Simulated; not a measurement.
**From LDA to G0W0: Ga2Se3 (Cc)**

Wanted: the gap of Ga2Se3 (Cc) with a many-body correction, and the time that it takes.

Method: LDA, then G0W0 on it, plane waves, PAW.

## 1. Set-up

The structure is monoclinic, space group Cc (No. 9). The conventional cell has a = 6.660 Å, b = 11.650 Å, c = 6.660 Å, α = 90.00°, β = 108.12°, γ = 90.00°. Nearest to Ga lie 4 Se at 2.32 to 2.47 Å. Nearest to Ga lie 4 Se at 2.34 to 2.48 Å. Se has 3 Ga at 2.47 Å nearest. Nearest to Se lie 3 Ga at 2.42 to 2.48 Å. Nearest to Se lie 2 Ga at 2.32 to 2.34 Å. Farther neighbours and most contacts between anions are not listed.

The cell and positions come from the Crystallography Open Database and are kept as given unless a step says otherwise.

The logs state that the PAW files were generated under PBE.

## 2. Bands along the symmetry lines

Levels along a band path and on the mesh show where this functional puts the band edges.

This step: DFT, LDA, plane waves, PAW; PAW set soft_1.

File input.yaml:

```yaml
crystal:
  lattice:
    - [3.33, -5.825, 0.0]
    - [3.33, 5.825, 0.0]
    - [-2.0713146338, 0.0, 6.3297121331]
  atoms:
    - { symbol: Ga, position: [0.2131, 0.7267, 0.9967] }
    - { symbol: Ga, position: [0.7267, 0.2131, 0.4967] }
    - { symbol: Ga, position: [0.5798, 0.4202, 0.0] }
    - { symbol: Ga, position: [0.4202, 0.5798, 0.5] }
    - { symbol: Se, position: [0.6161, 0.1017, 0.1073] }
    - { symbol: Se, position: [0.1017, 0.6161, 0.6073] }
    - { symbol: Se, position: [0.2504, 0.414, 0.1116] }
    - { symbol: Se, position: [0.414, 0.2504, 0.6116] }
    - { symbol: Se, position: [0.9481, 0.7895, 0.1368] }
    - { symbol: Se, position: [0.7895, 0.9481, 0.6368] }
kpoints:
  mp_grid: { grid: [4, 4, 4] }
  band_path:
    path:
      - [[0.0, 0.0, 0.0], [-0.5, 0.5, 0.0], [-0.5, 0.5, 0.5], [0.0, 0.0, 0.5], [0.0, 0.0, 0.0]]
      - [[-0.5, 0.0, 0.5], [0.0, 0.0, 0.0], [-0.5, 0.0, 0.0]]
    npoints: 10
hamiltonian:
  xc: lda
  pseudopotentials: { kind: paw, paw: { folder: soft_1 }, xc_functional: pbe }
scf:
  occupations: { method: fermi_dirac, width: 0.02 }
  n_extra_bands: 7
output:
  eigenvalues: true
  write_density: true
  write_potential: true
  elf: true
  volumetric_format: npy
```

Command:

```console
> dft run input.yaml --threads 3 --pin off --max-ram 92160MiB --backend cuda --events-out ev --progress --plain --runs-dir out --devices 1 --max-vram 13GiB
```

Numbers of over 12 decimals in the logs are rounded to 6 here.

The log of the run:

```text
scf.n_extra_bands = 7 over 74 filled bands (N_el = 148.0): the run solves 81 bands
GPUs: using 1 of 1 available (devices: 1).
Engine: dft, x86_64-unknown-linux-gnu
Pseudopotentials: kind: paw
Pseudopotential: Ga, paw, valence charge 13, recommended cutoff 420 eV (normal), soft_1/Ga.paw
Pseudopotential: Se, paw, valence charge 16, recommended cutoff 420 eV (normal), soft_1/Se.paw
Functional definition: SPW92
  exchange = slater_x
  correlation = pw_c
device memory: the entry about to start is reckoned to put 6.0 GiB on a device that reports 29.5 GiB free (of which the cap on the GPU budget leaves the run 13.0 GiB)
GPU FFT provider: cuFFT
GPU libraries: cuBLAS 13.8.2, cuFFT 12.4.0, cuSOLVER 12.3.4
Crystal: 10 atoms, lattice volume = 245.558 Å³
Basis set: ecut = 420 eV, 4803 PW (Γ)
Bands: 81, of which v1, the nominal top of the filled ones, is band 74 counted from 1 (73 counted from 0)
Symmetry: 2 space group operations
Space group: Cc (ITA 9), of the structure as read, at distance tolerance 6.3e-5 Å
k-points: 24 of 64 (time reversal used)
Non-local potential: Ga, projectors of the file, l = 0: 2, l = 1: 2, l = 2: 3, l = 3: 1
Non-local potential: Se, projectors of the file, l = 0: 2, l = 1: 2, l = 2: 3, l = 3: 1
PAW form: soft (Blöchl's): semilocal exchange-correlation on the pseudo side does not see the compensation charge
PAW frozen core: Ga, regenerated for the run's functional, and the local potential with it (the file was generated under x = pbe(κ = 0.804, μ = 0.219515), c = pbe(β = 0.066725))
PAW frozen core: Se, regenerated for the run's functional, and the local potential with it (the file was generated under x = pbe(κ = 0.804, μ = 0.219515), c = pbe(β = 0.066725))
PAW one-centre angular grid: Ga, 590 points (default); XC on 64 Gauss nodes
PAW one-centre angular grid: Se, 590 points (default); XC on 64 Gauss nodes
Initial density: superposition of atomic densities (chi_scale 0.1, normalization cell, long waves kept (reshape's long-wave potential 0.06 eV rms))
Initial wavefunctions: pseudopotential atomic-orbital guess
GPU buffer pool allocated for 91125 grid points (all kernels)
GPU transforms: local potential and band sums: pruned to the plane-wave sphere, on 45×45×45
Functional: x = slater, c = lda
SCF iter   1: F=—  HF=-47135.290542 eV  |F-HF|=—  |Δ(HF+E_count)|=         —  Δρ=5.36e-2  dr2=6.35e0  ethr=3.10e-3  ⟨swp⟩=6.0  Hψ=7257  notcnv=0
preconditioner: auto → Resta (q_TF=auto, 2.508 Å⁻¹)  ε∞=3.6  [insulator: Δε(μ)=0.953 eV  Ē_g=13.818 eV  σ=0.020 eV  W_gap=1.00  n_scr=64 (ndim 8)  ℏωp=22.2 eV  f_vac=0.016  D(μ)=0.00/eV (n_scr^D=0)  ε∞_Penn≈3.6]
SCF iter   2: F=—  HF=-47133.496405 eV  |F-HF|=—  |Δ(HF+E_count)|=    1.79e0  Δρ=2.25e-2  dr2=9.84e-1  ethr=3.10e-3  ⟨swp⟩=2.7  Hψ=3582  notcnv=0  defer=54
SCF iter   3: F=—  HF=-47133.023174 eV  |F-HF|=—  |Δ(HF+E_count)|=   4.73e-1  Δρ=9.65e-3  dr2=1.87e-1  ethr=6.65e-4  ⟨swp⟩=2.2  Hψ=3066  notcnv=0  defer=54
SCF iter   4: F=—  HF=-47132.925729 eV  |F-HF|=—  |Δ(HF+E_count)|=   9.74e-2  Δρ=2.19e-3  dr2=1.40e-2  ethr=1.27e-4  ⟨swp⟩=3.0  Hψ=3164  notcnv=0  defer=54
SCF iter   5: F=—  HF=-47132.929866 eV  |F-HF|=—  |Δ(HF+E_count)|=   4.14e-3  Δρ=5.95e-4  dr2=1.36e-3  ethr=9.45e-6  ⟨swp⟩=2.0  Hψ=3060  notcnv=0  defer=54
SCF iter   6: F=—  HF=-47132.929129 eV  |F-HF|=—  |Δ(HF+E_count)|=   7.37e-4  Δρ=1.65e-4  dr2=9.92e-5  ethr=9.20e-7  ⟨swp⟩=2.0  Hψ=3666  notcnv=0  defer=54
SCF iter   7: F=—  HF=-47132.929482 eV  |F-HF|=—  |Δ(HF+E_count)|=   3.52e-4  Δρ=7.75e-5  dr2=1.31e-5  ethr=6.70e-8  ⟨swp⟩=2.0  Hψ=3720  notcnv=0  defer=54
SCF iter   8: F=—  HF=-47132.929498 eV  |F-HF|=—  |Δ(HF+E_count)|=   1.59e-5  Δρ=2.18e-5  dr2=1.76e-6  ethr=8.86e-9  ⟨swp⟩=2.0  Hψ=3666  notcnv=0  defer=54
SCF iter   9: F=—  HF=-47132.929497 eV  |F-HF|=—  |Δ(HF+E_count)|=   3.68e-7  Δρ=8.81e-6  dr2=1.78e-7  ethr=1.19e-9  ⟨swp⟩=2.0  Hψ=3186  notcnv=0  defer=54
SCF iter  10: F=-47132.929497 eV  HF=-47132.929497 eV  |F-HF|=1.38e-9  |Δ(HF+E_count)|=   7.21e-8  Δρ=3.07e-6  dr2=2.28e-8  ethr=6.76e-11  ⟨swp⟩=9.0  Hψ=7694  notcnv=0
SCF 1 converged in 10 iterations: F = -47132.929497 eV  dr2 = 2.28e-8
  greatest PAW one-centre occupation: 1.000 electrons in one spin orbital (limit 2), on the Se atom at site 9 (counted from 0), in its partial waves of l = 2
device memory: the entry about to start is reckoned to put 4.5 GiB on a device that reports 33.3 GiB free (of which the cap on the GPU budget leaves the run 13.0 GiB)
NSCF: frozen V_eff on 62 k-points
SCF converged after 10 iterations
Free energy (F): -47132.929497 eV
Harris-Foulkes:  -47132.929497 eV  (|F-HF|=1.38e-9)
Internal energy: -47132.929497 eV  (E = F + TS)
E sigma→0 (E₀):  -47132.929497 eV
Fermi energy:    7.001751 eV
--- Per-component energies (eV) ---
  E_band       = -2749.661617
  E_kinetic    = 1113.720256
  E_local      = -23001.659804  (includes V_loc(G=0)·N_el)
  E_nonlocal   = -2465.457899
  E_hartree    = 12591.250381
  E_xc         = -758.739600
  E_vxc        = -766.409327  (∫ρ·V_xc dr)
  E_paw        = -19940.422722  (= ΣΔE_a)
  E_vpaw       = -2812.357775  (= ΣTr[D̂ρ^β])
  E_aug_tail   = -0.003135  (compensation charges beyond the density's cutoff)
  E_ewald      = -14691.835058
  E_core_change = 20.218085  (= ΣΔE_core)
  E_smearing   = -0.000000  (= −TS)
  E_closure    = -0.000000  (closes the sum)
  Σ components = -47132.929497   (vs F -47132.929497, Δ=0.00e0)
--- Band table (eV; the first three rows and the last of 24) ---
  k-point 0: bands = [... 70 lower, 5.5220, 5.9975, 6.3192, 6.5066, 7.4963, 8.1118, 8.9079, 9.3701, ... 3 higher]
  k-point 1: bands = [... 70 lower, 5.4900, 5.6575, 6.0953, 6.2434, 8.2809, 8.3312, 9.0861, 9.3820, ... 3 higher]
  k-point 2: bands = [... 70 lower, 5.5654, 5.5654, 6.0936, 6.0936, 8.5299, 8.5299, 9.1756, 9.1756, ... 3 higher]
  k-point 23: bands = [... 70 lower, 4.7538, 4.7538, 5.6496, 5.6496, 9.0527, 9.0527, 9.2351, 9.2351, ... 3 higher]
```

Elapsed: 8.1 s, on 1 × NVIDIA H100 80GB HBM3 (shared by 6 runs) with 3 threads of AMD EPYC 7R13 (Zen 3), shared host; peak memory 1.1 GiB.

The column dr2 measures how far the density is from self-consistency, as an energy; F and HF (Harris–Foulkes) agree once it is small.

This step gave:

| Quantity | Value |
| --- | --- |
| filled bands | 74 |
| gap | 0.9896 eV |
| valence top at | Γ |
| conduction bottom at | Γ |
| least direct gap | 0.9896 eV |

Over mesh and path the gap is 0.990 eV, direct, at k = Γ.

The electronic bands at the labelled points (eV, zero at the top of the highest nominally filled band):

```csv
point,band 71,band 72,band 73,band 74,band 75,band 76,band 77,band 78
Γ,-0.98,-0.51,-0.19,0.00,0.99,1.61,2.40,2.86
halfway,-1.49,-0.79,-0.69,-0.14,1.72,2.11,2.38,2.74
Y,-1.21,-1.18,-0.67,-0.17,1.55,1.82,2.14,2.53
halfway,-1.55,-1.49,-0.82,-0.55,2.17,2.19,2.54,2.86
M,-1.75,-1.75,-0.86,-0.86,2.55,2.55,2.73,2.73
halfway,-1.37,-1.37,-0.66,-0.66,2.50,2.50,2.83,2.83
A,-0.94,-0.94,-0.41,-0.41,2.02,2.02,2.67,2.67
halfway,-1.02,-0.85,-0.41,-0.26,1.77,1.82,2.58,2.88
Γ,-0.98,-0.51,-0.19,0.00,0.99,1.61,2.40,2.86
jump to L2,-1.50,-1.22,-0.81,-0.51,1.45,1.84,2.14,2.56
halfway,-1.22,-1.12,-0.64,-0.36,1.96,2.23,2.32,2.47
Γ,-0.98,-0.51,-0.19,0.00,0.99,1.61,2.40,2.86
halfway,-1.55,-1.23,-0.56,-0.10,1.98,2.50,2.91,3.07
V2,-1.66,-1.46,-0.93,-0.19,2.33,2.49,2.59,3.14
```

Valence density in the ac plane of the conventional cell at fractional y = 0.243, with atoms of Ga and Se within 0.2 Å of it. It is the smooth field of the valence electrons, not physical close to the nuclei.

Values in e/Å³, 10 rows by 16 columns, each cell a mean:
```
 0  0  0  0  0  0  3 11  4  0  0  0  0  0  0  0
 0  0  0  0  0  0  0  0  0  0  0  0  0  0  0  0
 0  0  0  0  0  1  1  1  0  0  0  0  0  0  0  0
 1  0  0  0  2 17 18  2  0  0  0  0  0  0  0  0
12  1  0  1  2  9  5  1  0  0  0  0  0  0  3 19
 5  1  0  0  0  0  0  0  0  0  0  0  0  0  4 15
 0  0  0  0  0  0  0  0  0  0  0  0  0  0  1  1
 0  0  0  0  0  0  0  0  0  0  0  0  0  1  1  1
 0  0  0  0  0  0  0  0  1  0  0  0  2 23 23  3
 0  0  0  0  0  0  2 15 10  1  0  1  3 12  6  1
```
Columns run along a (6.7 Å), rows up along c (6.7 Å), edges of the conventional cell, whose origin can differ from the input's. Atoms in or near the plane, at fractional coordinates: Ga at (0.47, 0.00), Ga at (0.97, 0.50), Se at (0.86, 0.11), Se at (0.36, 0.61).

ELF in the ac plane of the conventional cell at fractional y = 0.243, with atoms of Ga and Se within 0.2 Å of it. It is the smooth field of the valence electrons, not physical close to the nuclei.

Ten even steps from '_' (0.01) to '@' (0.78), each cell a mean:
```
--______..::::..____..--++%%@@@@@@@@##
________..::--::..::::::--++**##**++::
________..----====----::....::::....__
________::++####%%##++::______________
......::++##@@@@@@%%**::____________..
::::::++##%%%%##%%@@##--________..::::
::::--##@@%%==--**@@##--______..::----
..::==%%@@##::--##@@##::____..::--::::
__..==%%@@%%**##@@@@++..____..::--..__
__::==%%@@@@@@@@@@##--______::::::____
..::--**##%%%%%%**--________::::::..__
--::::::--====--..__________::----::::
++--..______________________::==++++++
##==..____________________::++##@@@@@@
%%++..__________........::++##@@@@@@@@
@@**..______..::::::::::==##@@##++**%%
@@**..____..::::::::::--**@@@@==..==%%
@@==______..::::..__..--**@@@@++--##@@
##::____..::::::______--**@@@@%%%%@@@@
```
Columns run along a (6.7 Å), rows up along c (6.7 Å), edges of the conventional cell, whose origin can differ from the input's. Atoms in or near the plane, at fractional coordinates: Ga at (0.47, 0.00), Ga at (0.97, 0.50), Se at (0.86, 0.11), Se at (0.36, 0.61).

(Continued in part 2 of 2.)

[Paths, hosts, dates, memory and timing lines, banners, echoed tables and standing remarks are left out of the program output.]

[Logs are printed without paths, hosts, clocks, repeated set-up lines and the standing remarks that a program may print on its own settings, such as how far it seeks lower states.]

[Runs of the session that timed out or met a known fault of the program may be left out.]

[Cells called generated may have been cut or substituted from an entry of the Crystallography Open Database or the Materials Project.]

[Hosts, paths, dates, database ids (printed as entryN), source tags and the programs' standing remarks are cut or masked in the printed files.]

[Where an RPA ε∞ is given, it is that of the G0W0 mesh and is not shown converged in it. Names of k-points follow the symmetry that the program found, which can be lower than the space group named. Band edges on a path are those of the sampled points; other points can move an edge, and change direct to indirect where valleys lie close.]

[Hybrid gaps are those of their k-mesh and are not shown converged in it.]
